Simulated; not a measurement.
# CrTe4Au: which magnetic order is lowest, part 2 of 2

Wanted: the moments of CrTe4Au and the energy of each order that was tried.

Plane-wave spin-polarised DFT; first run at PBE with U = 3.5 eV on Cr d; each input names its own settings.

So far, largest site moment (μB): step 2 (run 1 (ferro +)) 3.52; step 3 (start 2: antiferro q=(1/2,0,0) +−) 3.55.

## (4) Start 3: antiferro q=(1/2,1/2,0) +−

Level of this step: PBE with U = 3.5 eV on Cr d; plane-wave spin-polarised DFT, collinear, PAW, self-consistent single point; PAW set soft_1.

A self-consistent run from these starting moments shows which magnetic state they lead to.

To compare like with like, the orbital state of the lowest run so far is carried over.

The cell is doubled to 12 atoms to hold this order.

This run holds the same structure in another cell (b 4.042 → 6.913 Å, α 90.0 → 90.9°, γ 90.0 → 35.8°).

input.yaml

```yaml
crystal:
  lattice:
    - [11.2157983468, 0.0, 0.0]
    - [5.6078991734, 4.04164281, 0.0]
    - [-0.1448778543, 0.0, 7.5716833563]
  atoms:
    - { symbol: Cr, position: [0.75, 0.5, 0.5], spin: 3.0 }
    - { symbol: Cr, position: [0.25, 0.5, 0.5], spin: -3.0 }
    - { symbol: Te, position: [0.142572345, 0.5, 0.16999537] }
    - { symbol: Te, position: [0.642572345, 0.5, 0.16999537] }
    - { symbol: Te, position: [0.351342635, 0.0, 0.61605974] }
    - { symbol: Te, position: [0.851342635, 0.0, 0.61605974] }
    - { symbol: Te, position: [0.857427655, 0.5, 0.83000463] }
    - { symbol: Te, position: [0.357427655, 0.5, 0.83000463] }
    - { symbol: Te, position: [0.148657365, 0.0, 0.38394026] }
    - { symbol: Te, position: [0.648657365, 0.0, 0.38394026] }
    - { symbol: Au, position: [0.0, 0.0, 0.0] }
    - { symbol: Au, position: [0.5, 0.0, 0.0] }
magnetization:
  spin_polarized: true
kpoints:
  mp_grid: { grid: [3, 6, 6] }
hamiltonian:
  xc: pbe
  hubbard:
    occupation_matrices:
      a0_more:
        matrix:
          - [0.8309, 0.1285, 0.0, -0.0198, 0.0]
          - [0.1285, 0.8776, 0.0, 0.0226, 0.0]
          - [0.0, 0.0, 0.9432, 0.0, -0.0865]
          - [-0.0198, 0.0226, 0.0, 0.9812, 0.0]
          - [0.0, 0.0, -0.0865, 0.0, 0.7718]
      a0_less:
        matrix:
          - [0.1341, -0.0782, 0.0, 0.0202, 0.0]
          - [-0.0782, 0.1019, 0.0, -0.0088, 0.0]
          - [0.0, 0.0, 0.0563, 0.0, 0.0569]
          - [0.0202, -0.0088, 0.0, 0.0402, 0.0]
          - [0.0, 0.0, 0.0569, 0.0, 0.1701]
    sites:
      - { site: 0, l: d, u_eff: 3.5, starting_ns: [{ spin: up, occupation_matrix: a0_more }, { spin: down, occupation_matrix: a0_less }] }
      - { site: 1, l: d, u_eff: 3.5, starting_ns: [{ spin: up, occupation_matrix: a0_less }, { spin: down, occupation_matrix: a0_more }] }
    projectors: ortho-atomic
  pseudopotentials: { kind: paw, paw: { folder: soft_1 } }
scf:
  occupations: { method: fermi_dirac, width: 0.05 }
  lower_state_search: "off"
checkpoint:
  write: ground.run
  compress: false
  write_wavefunctions: false
  write_every: 100000
```

On the command line:

```
$ dft run input.yaml --threads 4 --pin off --max-ram 15360MiB --backend cpu --events-out ev --progress --plain --runs-dir out
```

Numbers of over 12 decimals in the logs are rounded to 6 here.

Output:

```text
[...]
Crystal: 12 atoms, lattice volume = 343.226 Å³
Basis set: ecut = 420 eV, 6745 PW (Γ)
Bands: 120, of which v1, the nominal top of the filled ones, is band 97 counted from 1 (96 counted from 0)
Symmetry: 4 space group operations
[...]
k-points: 40 of 108
[...]
Starting moments: Σ|m| = 6 μB on 2 of 12 sites
[...]
Free energy (F): -88896.278745 eV
[...]
Internal energy: -88896.258888 eV  (E = F + TS)
E sigma→0 (E₀):  -88896.268816 eV
Entropy (-TS):   -0.019856 eV (-1.655 meV/atom)
Fermi energy:    10.038098 eV
[...]
--- Specified on-site occupations, and those of the state reported ---
  electrons in the specified blocks: 9.8146 specified, 9.8089 found
[...]
Occupation matrices written to <dir>
[key lines of the parts left out:]
SCF converged after 16 iterations
Magnetization: -0.0000 μB (97.0000 up, 97.0000 down)
```

Wall time 85 s (4 threads of Arm Neoverse V2, shared host); peak memory 3.1 GiB; 5.6 min of CPU time.

Site moment by atom:

| atom | site moment (μB) |
| --- | --- |
| Cr1 | 3.50 |
| Cr2 | -3.50 |
| Te3 | 0.08 |
| Te4 | -0.08 |
| Te5 | 0.00 |
| Te6 | 0.00 |
| Te7 | -0.08 |
| Te8 | 0.08 |
| Te9 | 0.00 |
| Te10 | 0.00 |
| Au11 | 0.00 |
| Au12 | 0.00 |

The run ends antiferromagnetic, with moments up to 3.50 μB, 5.32 meV an atom above the first run in free energy.

## (5) Start 4: antiferro q=(0,1/2,0) +−

A self-consistent run from these starting moments shows which magnetic state they lead to.

The shells start from the occupation matrices of the lowest run so far, in the hope that the orders share one orbital state.

The cell is doubled to 12 atoms to hold this order.

This run holds the same structure in another cell (a 11.216 → 5.608 Å, b 6.913 → 8.083 Å, α 90.9 → 90.0°, γ 35.8 → 90.0°).

input.yaml, the sections that differ from step 4:

```yaml
crystal:
  lattice:
    - [5.6078991734, 0.0, 0.0]
    - [0.0, 8.08328562, 0.0]
    - [-0.1448778543, 0.0, 7.5716833563]
  atoms:
    - { symbol: Cr, position: [0.0, 0.25, 0.5], spin: 3.0 }
    - { symbol: Cr, position: [0.0, 0.75, 0.5], spin: -3.0 }
    - { symbol: Te, position: [0.78514469, 0.25, 0.16999537] }
    - { symbol: Te, position: [0.78514469, 0.75, 0.16999537] }
    - { symbol: Te, position: [0.70268527, 0.0, 0.61605974] }
    - { symbol: Te, position: [0.70268527, 0.5, 0.61605974] }
    - { symbol: Te, position: [0.21485531, 0.25, 0.83000463] }
    - { symbol: Te, position: [0.21485531, 0.75, 0.83000463] }
    - { symbol: Te, position: [0.29731473, 0.0, 0.38394026] }
    - { symbol: Te, position: [0.29731473, 0.5, 0.38394026] }
    - { symbol: Au, position: [0.0, 0.0, 0.0] }
    - { symbol: Au, position: [0.0, 0.5, 0.0] }
kpoints:
  mp_grid: { grid: [6, 3, 6] }
# magnetization, hamiltonian, scf, checkpoint: as in step 4
```

Output:

```text
[...]
Crystal: 12 atoms, lattice volume = 343.226 Å³
Basis set: ecut = 420 eV, 6751 PW (Γ)
Bands: 120, of which v1, the nominal top of the filled ones, is band 97 counted from 1 (96 counted from 0)
Symmetry: 4 space group operations
[...]
k-points: 40 of 108
[...]
Starting moments: Σ|m| = 6 μB on 2 of 12 sites
[...]
Free energy (F): -88896.336495 eV
[...]
Internal energy: -88896.316971 eV  (E = F + TS)
E sigma→0 (E₀):  -88896.326733 eV
Entropy (-TS):   -0.019524 eV (-1.627 meV/atom)
Fermi energy:    10.089166 eV
[...]
--- Specified on-site occupations, and those of the state reported ---
  electrons in the specified blocks: 9.8146 specified, 9.8058 found
[...]
Occupation matrices written to <dir>
[key lines of the parts left out:]
SCF converged after 13 iterations
Magnetization: 0.0000 μB (97.0000 up, 97.0000 down)
```

The job ended after 37 s (4 threads; peak memory 2.9 GiB; 2.4 min of CPU time).

The run ends antiferromagnetic, with moments up to 3.52 μB, 0.505 meV an atom above the first run in free energy.

## (6) Run 5 (ferro +)

The same order again, its shells started from the orbital state of the lowest run.

input.yaml

```yaml
crystal:
  lattice:
    - [5.6078991734, 0.0, 0.0]
    - [0.0, 4.04164281, 0.0]
    - [-0.1448778543, 0.0, 7.5716833563]
  atoms:
    - { symbol: Cr, position: [0.0, 0.5, 0.5], spin: 3.0 }
    - { symbol: Te, position: [0.78514469, 0.5, 0.16999537] }
    - { symbol: Te, position: [0.70268527, 0.0, 0.61605974] }
    - { symbol: Te, position: [0.21485531, 0.5, 0.83000463] }
    - { symbol: Te, position: [0.29731473, 0.0, 0.38394026] }
    - { symbol: Au, position: [0.0, 0.0, 0.0] }
magnetization:
  spin_polarized: true
kpoints:
  mp_grid: { grid: [6, 6, 6] }
hamiltonian:
  xc: pbe
  hubbard:
    occupation_matrices:
      a0_more:
        matrix:
          - [0.8309, 0.1285, 0.0, -0.0198, 0.0]
          - [0.1285, 0.8776, 0.0, 0.0226, 0.0]
          - [0.0, 0.0, 0.9432, 0.0, -0.0865]
          - [-0.0198, 0.0226, 0.0, 0.9812, 0.0]
          - [0.0, 0.0, -0.0865, 0.0, 0.7718]
      a0_less:
        matrix:
          - [0.1341, -0.0782, 0.0, 0.0202, 0.0]
          - [-0.0782, 0.1019, 0.0, -0.0088, 0.0]
          - [0.0, 0.0, 0.0563, 0.0, 0.0569]
          - [0.0202, -0.0088, 0.0, 0.0402, 0.0]
          - [0.0, 0.0, 0.0569, 0.0, 0.1701]
    sites:
      - { site: 0, l: d, u_eff: 3.5, starting_ns: [{ spin: up, occupation_matrix: a0_more }, { spin: down, occupation_matrix: a0_less }] }
    projectors: ortho-atomic
  pseudopotentials: { kind: paw, paw: { folder: soft_1 } }
scf:
  occupations: { method: fermi_dirac, width: 0.05 }
  lower_state_search: "off"
checkpoint:
  write: ground.run
  compress: false
  write_wavefunctions: false
  write_every: 100000
```

Output:

```text
[...]
Crystal: 6 atoms, lattice volume = 171.613 Å³
Basis set: ecut = 420 eV, 3389 PW (Γ)
Bands: 60, of which v1, the nominal top of the filled ones, is band 49 counted from 1 (48 counted from 0)
Symmetry: 4 space group operations
[...]
k-points: 80 of 216
[...]
Starting moments: Σ|m| = 3 μB on 1 of 6 sites
[...]
Free energy (F): -44448.171275 eV
[...]
Internal energy: -44448.162640 eV  (E = F + TS)
E sigma→0 (E₀):  -44448.166957 eV
Entropy (-TS):   -0.008635 eV (-1.439 meV/atom)
Fermi energy:    10.004959 eV
[...]
--- Specified on-site occupations, and those of the state reported ---
  electrons in the specified blocks: 4.9073 specified, 4.9103 found
[...]
Occupation matrices written to <dir>
[key lines of the parts left out:]
SCF converged after 20 iterations
Magnetization: 3.0845 μB (50.0422 up, 46.9578 down)
```

It took 48 s on 4 threads; peak memory 1.5 GiB.

The run ends ferromagnetic, with moments up to 3.52 μB.

It ends on the same state as the earlier run of this order.

## (7) Ranking

Lowest of the starts tried; no proof of the ground state. Ranking, by row:

| typed order | final state | order kept | energy over the lowest (meV an atom) | energy (meV a magnetic atom) | largest moment (μB) | net moment (μB a cell) | atoms |
| --- | --- | --- | --- | --- | --- | --- | --- |
| antiferro q=(1/2,0,0) +- | antiferromagnetic | yes | 0 | 0 | 3.555 | 0 | 12 |
| ferro + | ferromagnetic | yes | 8.733 | 52.4 | 3.516 | 3.084 | 6 |
| antiferro q=(0,1/2,0) +- | antiferromagnetic | yes | 9.238 | 55.43 | 3.515 | 0 | 12 |
| antiferro q=(1/2,1/2,0) +- | antiferromagnetic | yes | 14.05 | 84.3 | 3.496 | 0 | 12 |

## (8) Check by the couplings

Couplings from a run on the lowest state (constrained moments), the nearest shells, then any above a tenth of the largest J:

| pair | distance (Å) | mean J (meV) | range within the shell (meV) |
| --- | --- | --- | --- |
| Cr–Cr | 4.04 | 10.3 | 0 |
| Cr–Cr | 5.61 | -2.54 | 0 |
| Cr–Cr | 6.91 | -5.44 | 0 |
| Cr–Cr | 7.57 | -0.00636 | 0 |
| Cr–Cr | 8.08 | 0.436 | 0 |
| Cr–Cr | 8.58 | -0.883 | 0 |
| Cr–Cr | 9.34 | -1.30 | 0 |
| Cr–Cr | 9.51 | -0.147 | 0 |

With E = −Σ J e·e over ordered pairs, summed pair by pair out to 11.22 Å, the orders cost (meV a magnetic atom):

| typed order | self-consistent | from the couplings |
| --- | --- | --- |
| antiferro q=(1/2,0,0) +- | 0.0 | 0.0 |
| ferro + | 52.4 | 56.7 |
| antiferro q=(0,1/2,0) +- | 55.4 | 47.8 |
| antiferro q=(1/2,1/2,0) +- | 84.3 | 76.9 |

## (9) Summary of results

| Item | Value |
| --- | --- |
| lowest state found | antiferromagnetic (typed antiferro q=(1/2,0,0) +−) |
| largest site moment in that state | 3.55 μB |
| net moment a cell in that state | 0 μB |
| next state | ferromagnetic, 52.4 meV a magnetic atom higher |

Of the runs that finished, the antiferromagnetic state from the start «antiferro q=(1/2,0,0) +−» lies lowest, with moments up to 3.55 μB, 52 meV a magnetic atom below the next, a ferromagnetic state. The moments on Cr change by no more than 2 % between the orders, so they keep their size. A coupling run on the lowest state with moments reads a negative rotation (-6.3 meV a cell at q = (0.00, 0.00, -0.50) of its cell, a point of a coarse mesh), so another order, collinear or not, may lie lower; for orders in the ranking the self-consistent energies outweigh this reading. The couplings rank the orders otherwise than the self-consistent runs; why was not tested.

What this leaves open: Only free energies at a smearing of 0.05 eV are compared; with states at the Fermi level the differences shift at zero width. Only 4 distinct end states were reached, which is no proof of the ground state: further patterns and wavevectors are not in the ranking. The cell is a computed entry of a database, at its computed volume; whether it is the phase that this substance takes at low temperature was not checked, so the results belong to this structure alone. The program's own search for lower states was off in the run that this rests on. This state has no gap, for one spin at least. Whether the real crystal is a metal was not checked: correlation or a distortion that this level or cell lacks can open a gap in such compounds, and a U can create order in a metal.

[Logs and program files are shortened in this print: banners, set-up blocks, solver, clock and traceback lines can be left out without a mark of their own.]

[Logs are printed without paths, hosts, clocks, repeated set-up lines and the standing remarks that a program may print on its own settings, such as how far it seeks lower states.]

[Hosts, paths, dates, database ids (printed as entryN), source tags and the programs' standing remarks are cut or masked in the printed files.]

[Where a cell is said to come from a database of computed structures, the database is the Materials Project.]
